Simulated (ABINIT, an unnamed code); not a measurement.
# TlS (I4/mcm): changed settings of a GW run in ABINIT, part 2 of 2

A base run on TlS (I4/mcm), then changed inputs.

ABINIT 10.8.3; LDA and many-body steps on it, plane waves. Known limits of the many-body steps: not at the basis limit; no spin-orbit coupling; coarse k mesh.

So far. Step 2 (Screening, 2×2×2 mesh, 304 bands, screening to 141.5 eV): Local fields lower ε∞ by 16 %. On a Γ-centred mesh this coarse the value itself is usually too large, while a short band sum pulls it down. Step 3 (Base): The gap on the mesh goes from 0.66 eV to 1.50 eV, a correction of +0.84 eV.

The database entry behind the starting cell is an old determination (1949), so it need not match the best structure at ambient conditions.

## Step 5: Another k mesh than the file's

Level of this step: G0W0 on LDA, plane waves, norm-conserving pseudopotentials (ABINIT).

File run.abi:

```
acell 3*1.0 Angstrom
rprim 
  -3.893000000000 3.893000000000 3.400000000000
  3.893000000000 -3.893000000000 3.400000000000
  3.893000000000 3.893000000000 -3.400000000000
ntypat 2
znucl 81 16
natom 8
typat 1 1 1 1 2 2 2 2
xred 
  0.750000000000 0.250000000000 0.500000000000
  0.250000000000 0.750000000000 0.500000000000
  0.250000000000 0.250000000000 -0.000000000000
  0.750000000000 0.750000000000 -0.000000000000
  0.679000000000 0.179000000000 0.858000000000
  0.179000000000 0.321000000000 0.500000000000
  0.321000000000 0.821000000000 0.142000000000
  0.821000000000 0.679000000000 0.500000000000
pp_dirpath "pseudos"
pseudos "Tl.upf, S.upf"
ecut 34
ngkpt 3 3 3
nshiftk 1
shiftk 0 0 0
kptopt 1
chksymbreak 0
istwfk *1
occopt 1
irdwfk 1
optdriver 4
nband 304
gwcalctyp 0
ecutsigx 34
symsigma 1
nkptgw 2
kptgw 
  0.5000000000 0.5000000000 0.5000000000
  0.0000000000 0.0000000000 0.0000000000
bdgw 
  53 56
  51 56
ecuteps 5.2
irdscr 1
ppmodel 1
indata_prefix "in"
outdata_prefix "out"
tmpdata_prefix "tmp"
```

On the command line:

```sh
OMP_NUM_THREADS=1 mpirun -n 8 abinit run.abi > log
```

What it wrote:

```text
.Version 10.8.3 of ABINIT. v10.8.2 released Aug 2026.

 Symmetries : space group I4/m c m (#140); Bravais tI (body-center tetrag.)
================================================================================
 Values of the parameters that define the memory need of the present run
     intxc =       0    ionmov =       0      iscf =       7    lmnmax =       6
     lnmax =       6     mgfft =      72  mpssoang =       3    mqgrid =    3001
     natom =       8  nloc_mem =       1    nspden =       1   nspinor =       1
    nsppol =       1      nsym =      16    n1xccc =    2501    ntypat =       2
    occopt =       1   xclevel =       1
-    mband =         304        mffmem =           1         mkmem =           1
       mpw =       13221          nfft =      373248          nkpt =           6
================================================================================
  Rough estimation (10% accuracy) of disk space for files :
================================================================================

--------------------------------------------------------------------------------
------------- Echo of variables that govern the present computation ------------
--------------------------------------------------------------------------------
 -outvars: echo values of preprocessed input variables --------
            acell      1.8897261259E+00  1.8897261259E+00  1.8897261259E+00 Bohr

             bdgw          53      56      51      56
      chksymbreak           0
             ecut      3.40000000E+01 Hartree
          ecuteps      5.20000000E+00 Hartree
         ecutsigx      3.40000000E+01 Hartree
          ecutwfn      3.40000000E+01 Hartree
-          fftalg         312
           irdscr           1
           irdwfk           1

[...]
.Using double precision arithmetic ; gwpc =  8

 Real(R)+Recip(G) space primitive vectors, cartesian coordinates (Bohr,Bohr^-1):
 R(1)= -7.3567038  7.3567038  6.4250688  G(1)=  0.0000000  0.0679652  0.0778202
 R(2)=  7.3567038 -7.3567038  6.4250688  G(2)=  0.0679652  0.0000000  0.0778202
 R(3)=  7.3567038  7.3567038 -6.4250688  G(3)=  0.0679652  0.0679652  0.0000000
 Unit cell volume ucvol=  1.3909269E+03 bohr^3
 Angles (23,13,12)=  1.06026788E+02  1.06026788E+02  1.16604320E+02 degrees

--- Pseudopotential description ------------------------------------------------
- Tl Generated using ONCVPSP code by D. R. Hamann
- 81.00000  21.00000  180309                  znucl, zion, pspdat
12 -1012 2 -1 1936                            pspcod,pspxc,lmax,lloc,mmax
     nproj     2     2     2
  pspatm : epsatm=   25.97486215
         --- l  ekb(1:nproj) -->
[...]
pspatm: atomic psp has been read  and splines computed

- S Generated using ONCVPSP code by D. R. Hamann
- 16.00000   6.00000  180309                  znucl, zion, pspdat
12 -1012 2 -1 1132                            pspcod,pspxc,lmax,lloc,mmax
     nproj     2     2     2
  pspatm : epsatm=    8.64647033
         --- l  ekb(1:nproj) -->
[...]
1    3.264508    0.889325
             2   -2.858321   -0.603195
 pspatm: atomic psp has been read  and splines computed

   1.49564156E+04                                ecore*ucvol(ha*bohr**3)
--------------------------------------------------------------------------------

--- !ERROR
message: |
    Cannot continue, basic dimensions/parameters reported in the header do not agree with input file.
    Check consistency between the content of the WFK external file and the input file.

--- !ERROR
message: |
    Cannot continue, basic dimensions/parameters reported in the header do not agree with input file.
    Check consistency between the content of the WFK external file and the input file.

--- from the log ---
Cannot continue, basic dimensions/parameters reported in the header do not agree with input file.
    Check consistency between the content of the WFK external file and the input file.
```

The run stopped with an error.

The program's words: Cannot continue, basic dimensions/parameters reported in the header do not agree with input file. Check consistency between the content of the WFK external file and the input file.

The fault put into this input: another k mesh than the file's.

## Step 6: Side by side

| run | mesh | bands | screening cutoff (eV) | DFT gap (eV) | gap on the mesh (eV) | direct (eV) | ε∞ used |
| --- | --- | --- | --- | --- | --- | --- | --- |
| base | 2×2×2 | 304 | 141.5 | 0.660 | 1.498 | 1.517 | 9.54 |
| scissors in G | 2×2×2 | 304 | 141.5 | 0.660 | 1.584 | 1.599 | 9.54 |

## Step 7: Results

| Quantity | Value |
| --- | --- |
| base | 1.498 eV |
| scissors in G | 1.584 eV |
| known limits | not at the basis limit; no spin-orbit coupling; coarse k mesh |

What this shows: Scissors in G: +0.086 eV against base (keys changed: mbpt_sciss). Bands and cutoff are finite, so the gap is not at the basis limit. The miss can reach some tenths of an eV and take either sign; the mesh is an error of its own. In the G0W0 runs levels were corrected at 2 k points alone, so a gap called «on the mesh» is the least over those, and an edge elsewhere would be missed. A denser mesh or path gives a starting gap of 0.11 eV: the GW mesh misses a band edge, so its gaps are not the fundamental one. The 2×2×2 mesh is coarse for this cell, which bears on the long-range parts of exchange and screening. Where an edge is built on 6p states of lead, bismuth or thallium, scalar-relativistic gaps usually stand too wide, by a few tenths to over one eV. The many-body steps are scalar-relativistic: spin-orbit coupling is not in them.

[Paths, hosts, dates, memory and timing lines, banners, echoed tables and standing remarks are left out of the program output.]

[Logs are printed without paths, hosts, clocks, repeated set-up lines and the standing remarks that a program may print on its own settings, such as how far it seeks lower states.]

[Runs of the session that timed out or met a known fault of the program may be left out.]

[Hosts, paths, dates, database ids (printed as entryN), source tags and the programs' standing remarks are cut or masked in the printed files.]

[G0W0 gaps are taken among the corrected bands and points alone; a level outside them can change the order at an edge.]

[Where the unnamed code stands beside ABINIT at settings called matched, ABINIT's density can come from a denser mesh and the files from another edition; pairs whose starting gaps differed by over 0.03 eV were left out, so agreement reads better than it is.]
